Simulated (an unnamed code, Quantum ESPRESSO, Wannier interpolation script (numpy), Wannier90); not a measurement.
**Spin Hall response of MgCd**

How well does MgCd turn a charge current into a spin current?

Calculated with the unnamed code; PBE, plane waves, spinors with spin–orbit coupling; Wannier interpolation.

## 1. Set-up

It takes space group Pm-3m (No. 221, cubic). Conventional cell: a = 3.473 Å, b = 3.473 Å, c = 3.473 Å, α = 90.00°, β = 90.00°, γ = 90.00°. Mg has 8 Cd at 3.01 Å nearest. Nearest to Cd lie 8 Mg at 3.01 Å. Farther neighbours are not listed.

The cell is taken from the Materials Project. The cell comes from a database of computed structures and need not be a phase that has been made.

## 2. Self-consistent run

Without spin–orbit coupling the spin Hall conductivity of a non-magnetic crystal vanishes, so the run uses two-component states. It also sets the energy scale for the windows of the Wannier step. A path through the zone is solved too, as a test for the model.

Contents of input.yaml:

```yaml
crystal:
  lattice:
    - [3.4730962, 0.0, 0.0]
    - [0.0, 3.4730962, 0.0]
    - [0.0, 0.0, 3.4730962]
  atoms:
    - { symbol: Mg, position: [0.5, 0.5, 0.5] }
    - { symbol: Cd, position: [0.0, 0.0, 0.0] }
kpoints:
  mp_grid: { grid: [6, 6, 6] }
  band_path:
    path:
      - [0.0, 0.0, 0.0]
      - [0.0, 0.5, 0.0]
      - [0.5, 0.5, 0.0]
      - [0.0, 0.0, 0.0]
      - [0.5, 0.5, 0.5]
      - [0.0, 0.5, 0.0]
    npoints: 15
scf:
  occupations: { method: fermi_dirac, width: 0.05 }
  n_extra_bands: 14
  max_iter: 120
hamiltonian:
  xc: pbe
magnetization:
  noncollinear: true
  spin_orbit: true
output:
  write_bands: true
  eigenvalues: true
checkpoint:
  write: ck
```

Started as:

```bash
> dft run input.yaml --threads 2 --pin off --max-ram 6144MiB --backend cpu --events-out ev --progress --plain --runs-dir out
```

Numbers of over 12 decimals in the logs are rounded to 6 here.

What it wrote:

```text
scf.n_extra_bands = 14 over 30 filled bands (N_el = 30.0): the run solves 44 bands
Engine: dft, aarch64-unknown-linux-gnu
Pseudopotentials: kind: paw_fr
Pseudopotential: Mg, paw_fr, valence charge 10, recommended cutoff 420 eV (normal), Mg.paw#standard-fr
Pseudopotential: Cd, paw_fr, valence charge 20, recommended cutoff 420 eV (normal), Cd.paw#standard-fr
Functional definition: PBE
  parameter kappa = 0.804
  parameter beta = 0.066725
  exchange = pbe_x(kappa = kappa, mu = beta*pi^2/3)
  correlation = pbe_c(beta = beta)
non-collinear run that drives no moment, with spin-orbit: no starting moment large enough to seed its density (crystal.atoms[].spin), no starting occupations that ask for one, no magnetisation constraint and no magnetic field, so the semilocal B_xc is pinned to zero
Crystal: 2 atoms, lattice volume = 41.894 Å³
Basis set: ecut = 420 eV, 799 PW (Γ)
Bands: 44, of which v1, the nominal top of the filled ones, is band 30 counted from 1 (29 counted from 0)
Symmetry: 48 space group operations + 48 with time reversal
Magnetic group: BNS 221.93 (UNI 1595), of the structure as read, at distance tolerance 3.5e-5 Å
k-points: 20 of 216
Projection manifold: j_resolved (fully-relativistic pseudo-atomic orbitals)
Non-local potential: Mg, projectors of the file, l = 0: 3, l = 1: 4, l = 2: 2
Non-local potential: Cd, projectors of the file, l = 0: 3, l = 1: 4, l = 2: 4, l = 3: 2
PAW form: soft (Blöchl's): semilocal exchange-correlation on the pseudo side does not see the compensation charge
PAW one-centre angular grid: Mg, 110 points (default); XC on 96 Gauss nodes
PAW one-centre angular grid: Cd, 590 points (default); XC on 64 Gauss nodes
Initial density: superposition of atomic densities (chi_scale 0.1, normalization cell, long waves kept (reshape's long-wave potential 0.00 eV rms))
Initial wavefunctions: pseudopotential atomic-orbital guess
Functional: x = pbe(κ = 0.804, μ = 0.219515), c = pbe(β = 0.066725)
SCF iter   1: F=—  HF=-10181.541130 eV  |F-HF|=—  |Δ(HF+E_count)|=         —  Δρ=4.58e-2  dr2=1.12e0  dr2_m=0.00e0 (ungated)  ethr=3.10e-3  |M|=0.00e0 ∫|m|=0.00e0 μB  |m|>n=0.0e0 m-floor=0.0e0 τ_xc=0.0e0  β_m=0.30  ⟨swp⟩=8.1  Hψ=2109  notcnv=0  defer=22
preconditioner: auto → Resta (q_TF=auto, 2.581 Å⁻¹)  ε∞=3.5  [insulator: Δε(μ)=0.310 eV  Ē_g=13.537 eV  σ=0.050 eV  W_gap=0.58  n_scr=18 (ndim 8)  ℏωp=21.5 eV  f_vac=0.000  D(μ)=1.10/eV (n_scr^D=6)  ε∞_Penn≈3.5]
spin=Noncollinear: Resta preconditioning applied to the charge; magnetization (m_x, m_y, m_z) channels mix plain (no charge-response kernel on spin).
SCF iter   2: F=—  HF=-10181.290782 eV  |F-HF|=—  |Δ(HF+E_count)|=   2.50e-1  Δρ=2.36e-2  dr2=3.30e-1  dr2_m=0.00e0 (ungated)  ethr=3.10e-3  |M|=0.00e0 ∫|m|=0.00e0 μB  |m|>n=0.0e0 m-floor=0.0e0 τ_xc=0.0e0  β_m=0.46  ⟨swp⟩=2.0  Hψ=597  notcnv=0  defer=120
SCF iter   3: F=—  HF=-10181.203722 eV  |F-HF|=—  |Δ(HF+E_count)|=   8.71e-2  Δρ=8.56e-3  dr2=1.93e-2  dr2_m=0.00e0 (ungated)  ethr=1.10e-3  |M|=0.00e0 ∫|m|=0.00e0 μB  |m|>n=0.0e0 m-floor=0.0e0 τ_xc=0.0e0  β_m=0.70  ⟨swp⟩=2.0  Hψ=599  notcnv=0  defer=120
SCF iter   4: F=—  HF=-10181.203145 eV  |F-HF|=—  |Δ(HF+E_count)|=   5.77e-4  Δρ=8.96e-4  dr2=3.33e-4  dr2_m=0.00e0 (ungated)  ethr=6.43e-5  |M|=0.00e0 ∫|m|=0.00e0 μB  |m|>n=0.0e0 m-floor=0.0e0 τ_xc=0.0e0  β_m=0.85  ⟨swp⟩=2.0  Hψ=852  notcnv=0  defer=124
SCF iter   5: F=—  HF=-10181.203229 eV  |F-HF|=—  |Δ(HF+E_count)|=   8.39e-5  Δρ=4.12e-4  dr2=6.05e-5  dr2_m=0.00e0 (ungated)  ethr=1.11e-6  |M|=0.00e0 ∫|m|=0.00e0 μB  |m|>n=0.0e0 m-floor=0.0e0 τ_xc=0.0e0  β_m=0.92  ⟨swp⟩=2.1  Hψ=515  notcnv=0  defer=124
SCF iter   6: F=—  HF=-10181.203222 eV  |F-HF|=—  |Δ(HF+E_count)|=   6.73e-6  Δρ=5.36e-5  dr2=1.13e-6  dr2_m=0.00e0 (ungated)  ethr=2.02e-7  |M|=0.00e0 ∫|m|=0.00e0 μB  |m|>n=0.0e0 m-floor=0.0e0 τ_xc=0.0e0  β_m=0.95  ⟨swp⟩=2.0  Hψ=516  notcnv=0  defer=124
SCF iter   7: F=-10181.203222 eV  HF=-10181.203222 eV  |F-HF|=4.48e-8  |Δ(HF+E_count)|=   3.24e-7  Δρ=1.34e-5  dr2=2.75e-8  dr2_m=0.00e0 (ungated)  ethr=3.33e-10  |M|=0.00e0 ∫|m|=0.00e0 μB  |m|>n=0.0e0 m-floor=0.0e0 τ_xc=0.0e0  ⟨swp⟩=10.2  Hψ=1885  notcnv=0
SCF 1 converged in 7 iterations: F = -10181.203222 eV  dr2 = 2.75e-8
  greatest PAW one-centre occupation: 1.000 electrons in one spin orbital (limit 2), on the Cd atom at site 1 (counted from 0), in its partial waves of l = 0
NSCF: frozen V_eff on 76 k-points
SCF converged after 7 iterations
Magnetization: |M| = 0.0000 μB,  M = (+0.0000, +0.0000, +0.0000) μB
Absolute magnetization: 0.0000 μB (∫|m|)
  site 0: m = (+0.0000, +0.0000, +0.0000) μB, |m| = 0.0000 μB  (R = 1.24 Å)
  site 1: m = (+0.0000, +0.0000, +0.0000) μB, |m| = 0.0000 μB  (R = 1.24 Å)
Free energy (F): -10181.203222 eV
Harris-Foulkes:  -10181.203222 eV  (|F-HF|=4.48e-8)
Internal energy: -10181.195501 eV  (E = F + TS)
E sigma→0 (E₀):  -10181.199361 eV
Entropy (-TS):   -0.007721 eV (-3.860 meV/atom)
Fermi energy:    10.906964 eV
--- Per-component energies (eV) ---
  E_band       = -779.196306
  E_kinetic    = 580.600430
  E_local      = -4737.553415  (includes V_loc(G=0)·N_el)
  E_nonlocal   = 124.661195
  E_hartree    = 2038.627739
  E_xc         = -206.613254
  E_vxc        = -260.268550  (∫ρ·V_xc dr)
  E_paw        = -4375.046826  (= ΣΔE_a)
  E_vpaw       = -563.895988  (= ΣTr[D̂ρ^β])
  E_aug_tail   = 0.000010  (compensation charges beyond the density's cutoff)
  E_ewald      = -3605.871380
  E_smearing   = -0.007721  (= −TS)
  E_closure    = 0.000000  (closes the sum)
  Σ components = -10181.203222   (vs F -10181.203222, Δ=0.00e0)
--- Band table (eV; the first three rows and the last of 20) ---
  k-point 0: bands = [... 26 lower, 2.5901, 2.5901, 14.4494, 14.4494, 14.7661, 14.7661, 14.7661, 14.7661, ... 10 higher]
  k-point 1: bands = [... 26 lower, 2.9680, 2.9680, 11.8972, 11.8972, 14.9599, 14.9599, 15.1734, 15.1734, ... 10 higher]
  k-point 2: bands = [... 26 lower, 4.1383, 4.1383, 8.7253, 8.7253, 16.0704, 16.0704, 16.3062, 16.3062, ... 10 higher]
  k-point 19: bands = [... 26 lower, 11.4617, 11.4617, 11.8271, 11.8271, 11.8271, 11.8271, 12.3446, 12.3446, ... 10 higher]
```

The job ended after 8.1 s (2 threads of Arm Neoverse V2, shared host; peak memory 0.4 GiB).

The column dr2 measures how far the density is from self-consistency, as an energy; F and HF (Harris–Foulkes) agree once it is small.

Numbers from this step:

- Fermi energy: 10.91 eV

The run, held to time reversal, converged; its Fermi energy lies at 10.91 eV on this program's zero.

## 3. The Wannier set

The dense sums are done on a tight-binding model made from this coarse mesh. The frozen window covers the Fermi energy, where the model has to be best; the outer window reaches high to give the trial orbitals states to project on.

Trial orbitals: Mg 3s, Mg 3p, Cd 5s, Cd 5p and Cd 4d (26 spinor functions). The windows are counted from the Fermi energy of the run before: outer to 32.7 eV above it, frozen to 2.9 eV.

input.yaml, the sections that differ from step 2:

```yaml
kpoints:
  mp_grid: { grid: [6, 6, 6] }
checkpoint:
  read: ck
output:
  wannier:
    kmesh: [4, 4, 4]
    projections:
      - { species: Mg, l: s, shell: 3 }
      - { species: Mg, l: p, shell: 3 }
      - { species: Cd, l: s, shell: 5 }
      - { species: Cd, l: p, shell: 5 }
      - { species: Cd, l: d, shell: 4 }
    seedname: w
    disentanglement: { window: [1.24, 43.65], frozen_window: [1.24, 13.77] }
# crystal, scf, hamiltonian, magnetization: as in step 2
```

What it wrote:

```text
Mg: the file doesn't list 3p, so it is added from the neutral free atom; the dataset's partial waves leave at most 1.8e-2 of an orbital's norm unspanned inside its sphere
Cd: the file doesn't list 5p, so it is added from the neutral free atom; the dataset's partial waves leave at most 1.4e-2 of an orbital's norm unspanned inside its sphere
[...]
Crystal: 2 atoms, lattice volume = 41.894 Å³
Basis set: ecut = 420 eV, 799 PW (Γ)
Bands: 44, of which v1, the nominal top of the filled ones, is band 30 counted from 1 (29 counted from 0)
[... 1 set-up line left out ...]
[...]
k-points: 20 of 216
Projection manifold: j_resolved (fully-relativistic pseudo-atomic orbitals)
[...]
Stability of the state it starts from, as read at its close in the noncollinear treatment: not read negative (Ritz values of 1 − χ₀K, real part plus size of imaginary part, from 0.98 to 1.2, by its mixing steps under the symmetry group of the SCF that read it)
[...]
iter 1 solved again at ethr=1.60e-7 eV; its pass at ethr=3.10e-3 eV (dr2=4.81e-5 eV) is discarded
[...]
SCF iter   2: F=-10181.203222 eV  HF=-10181.203222 eV  |F-HF|=1.22e-8  |Δ(HF+E_count)|=   4.31e-7  Δρ=8.06e-6  dr2=1.11e-8  dr2_m=0.00e0 (ungated)  ethr=9.14e-11  |M|=0.00e0 ∫|m|=0.00e0 μB  |m|>n=0.0e0 m-floor=0.0e0 τ_xc=0.0e0  ⟨swp⟩=6.8  Hψ=1388  notcnv=0
SCF 1 converged in 2 iterations: F = -10181.203222 eV  dr2 = 1.11e-8
[...]
NSCF: frozen V_eff on 12 k-points
WARN: eigensolver did not converge (k=0): 4 band(s) unlocked after 20 sweeps at ethr=3.48e-12 eV (storage-precision floor; scheduled 1.00e-12 eV) (lowest unlocked band 40, counted from 0; max residual 3.13e-2 eV among the unlocked bands, 3.13e-2 eV over every band; other slots of this pass that fall short are told together in one closing line; warning suppressed until the next SCF loop or pass starts)
WARN: eigensolver did not converge in 3 slots of this pass, the one above among them; of largest residual over every band (k=0): 4 band(s) unlocked (lowest unlocked band 40, counted from 0; max residual 3.13e-2 eV among the unlocked bands, 3.13e-2 eV over every band); of lowest unlocked band (k=0): band 40
the Wannier pass solved 12 of the 64 points of its mesh, and has the states at the others by symmetry: states obtained by the crystal's operations at points that were solved too leave a residual of 5.21e-13 eV (read by the count's bands and the next), within 5.56e-6 eV
[...]
SCF converged after 2 iterations
Magnetization: |M| = 0.0000 μB,  M = (+0.0000, +0.0000, +0.0000) μB
Absolute magnetization: 0.0000 μB (∫|m|)
  site 0: m = (+0.0000, +0.0000, +0.0000) μB, |m| = 0.0000 μB  (R = 1.24 Å)
  site 1: m = (+0.0000, +0.0000, +0.0000) μB, |m| = 0.0000 μB  (R = 1.24 Å)
Free energy (F): -10181.203222 eV
[...]
Internal energy: -10181.195501 eV  (E = F + TS)
E sigma→0 (E₀):  -10181.199361 eV
Entropy (-TS):   -0.007721 eV (-3.860 meV/atom)
Fermi energy:    10.906959 eV
[...]
--- Band table (eV; the first three rows and the last of 20) ---
  k-point 0: bands = [... 26 lower, 2.5901, 2.5901, 14.4494, 14.4494, 14.7661, 14.7661, 14.7661, 14.7661, ... 10 higher]
  k-point 1: bands = [... 26 lower, 2.9680, 2.9680, 11.8972, 11.8972, 14.9599, 14.9599, 15.1734, 15.1734, ... 10 higher]
  k-point 2: bands = [... 26 lower, 4.1382, 4.1382, 8.7253, 8.7253, 16.0704, 16.0704, 16.3062, 16.3062, ... 10 higher]
  k-point 19: bands = [... 26 lower, 11.4617, 11.4617, 11.8271, 11.8271, 11.8271, 11.8271, 12.3446, 12.3446, ... 10 higher]
```

Wall time 14 s (2 threads); peak memory 0.53 GiB; 27 s of CPU time.

The run warns that some states missed the solver's threshold; the test on the path below shows whether that reached the model.

The run wrote the overlaps, projections and energies for the next step.

## 4. Sums over the zone

Now the model is summed over the zone. Several meshes show the convergence; the finer ones use the symmetry of the state to skip equivalent points.

A script picks the subspace from the projections, lowers the spread by a short descent, and takes spin and orbital operators from the orthonormalised projections. Pairs of states closer than 0.02 eV are damped in the spin and orbital sums (the key broadening serves the optics alone). Meshes are rounded to multiples of the Wannier mesh, and the results are averaged over the point group, which imposes its zeros and equalities. The tops of the windows are set anew from the energies on the Wannier mesh. The key l_leaves_out drops the listed p shells from the orbital operator. 

Contents of berry.in:

```
seed = w
model = projections
fermi_energy = 10.90696
temperature = 300
threads = 2
electrons = 14
meshes = 28 28 28  60 60 60  92 92 92
reduce_mesh = true
outer_window = 1.24 41.15
frozen_window = 1.24 13.91
subspace_iterations = 15
spread_steps = 150
start = atomic
l_leaves_out = 2 4  # p shells of the metals
broadening = 0.05
bands_file = bands.tsv
path = 0 0 0  0 0.5 0  0.5 0.5 0  0 0 0  0.5 0.5 0.5  0 0.5 0
check_window = 1.5
```

Started as:

```bash
> python berry.py berry.in
```

What it wrote:

```text
Wannier interpolation of Berry-phase quantities

 bands 88, functions 26, k-points 64 (4 4 4), neighbours 6
 states in the outer window: 52 to 70; frozen: 12 to 24
 subspace: Omega_I = 24.0807 A^2 after 15 iterations; least singular value of the projections 1.45e-01; spread descent 26 steps; share on the trial orbitals 0.9883
 total spread 38.9029 A^2
   n      centre (A)                     spread (A^2)
   1    1.7365    1.7365    1.7365     2.0099
   2    1.7365    1.7365    1.7365     2.0099
   3    1.7365    1.7365    1.7365     1.9576
   4    1.7365    1.7365    1.7365     1.9576
   5    1.7365    1.7365    1.7365     1.9576
   6    1.7365    1.7365    1.7365     1.9576
[...]
sums are averaged over 96 operations of the point group (48 with time reversal)
 Fermi level of the model for 14 electrons at 300 K: 10.8213 eV (-86 meV from the typed one)

 bands on the path within 1.5 eV of the Fermi level: miss against the run's own, r.m.s. 159.2 meV, largest 395 meV (272 levels)
 model ready after 5 s

 anomalous Hall conductivity at the Fermi level (S/cm)
   mesh            T = 0: yz          zx          xy    |  T: yz          zx          xy       seconds   points summed
   28   28   28          0.0         0.0         0.0  |         0.0         0.0         0.0      11.7     21952
   60   60   60          0.0         0.0         0.0  |         0.0         0.0         0.0       4.2      7680
   92   92   92          0.0         0.0         0.0  |         0.0         0.0         0.0      12.7     23296
 mesh 28 28 28: spin Hall z:xy x:yz y:zx      -1.9      -1.9      -1.9; orbital      74.4      74.4      74.4; Nernst   0.000   0.000   0.000
 mesh 60 60 60: spin Hall z:xy x:yz y:zx       7.3       7.3       7.3; orbital      75.5      75.5      75.5; Nernst   0.000   0.000   0.000
 mesh 92 92 92: spin Hall z:xy x:yz y:zx       5.1       5.1       5.1; orbital      75.3      75.3      75.3; Nernst   0.000   0.000   0.000
 largest part removed by the averaging on the shifted mesh 28 28 28 (noise of model and mesh): ahc 0, shc 7, ohc 4

 at the Fermi level, T = 300 K: states below 14.000, density of states 0.648 /eV a cell
[...]
plasma energies xx yy zz (eV):    8.707    8.707    8.707
[...]
spin Hall conductivity ((hbar/e) S/cm); rows current, columns field
   x         0.0        0.0        0.0
             0.0        0.0        5.1
             0.0       -5.1        0.0
   y         0.0        0.0       -5.1
             0.0        0.0        0.0
             5.1        0.0        0.0
   z         0.0        5.1        0.0
            -5.1        0.0        0.0
             0.0        0.0        0.0
 orbital (atom-centred) Hall conductivity ((hbar/e) S/cm); rows current, columns field
   x         0.0        0.0        0.0
             0.0        0.0       75.3
             0.0      -75.3        0.0
   y         0.0        0.0      -75.3
             0.0        0.0        0.0
            75.3        0.0        0.0
   z         0.0       75.3        0.0
           -75.3        0.0        0.0
             0.0        0.0        0.0
[...]
done after 34 s
```

Wall time 34 s (2 threads); peak memory 0.28 GiB.

The model misses the run's bands near the Fermi energy by more than 50 meV r.m.s. or 400 meV, so its sums are not taken as properties.

Numbers from this step:

- least singular value of the projections: 0.1446
- miss along the path near the Fermi energy, r.m.s.: 0.1592 eV
- miss along the path near the Fermi energy, largest: 0.3953 eV

## 5. Results

```json
{"Hall conductivities": "none obtained"}
```

**Reading.** No Hall value is taken from this chain: the model missed its limits, as told above.

[Logs and program files are shortened in this print: banners, set-up blocks, solver, clock and traceback lines can be left out without a mark of their own.]

[Logs are printed without paths, hosts, clocks, repeated set-up lines and the standing remarks that a program may print on its own settings, such as how far it seeks lower states.]

[Hosts, paths, dates, database ids (printed as entryN), source tags and the programs' standing remarks are cut or masked in the printed files.]

[Where a cell is said to come from a database of computed structures, the database is the Materials Project.]

[Lattice constants of own cells that a recipe calls measured were typed without a cited source.]

[This study's Quantum ESPRESSO runs used version 7.5.]
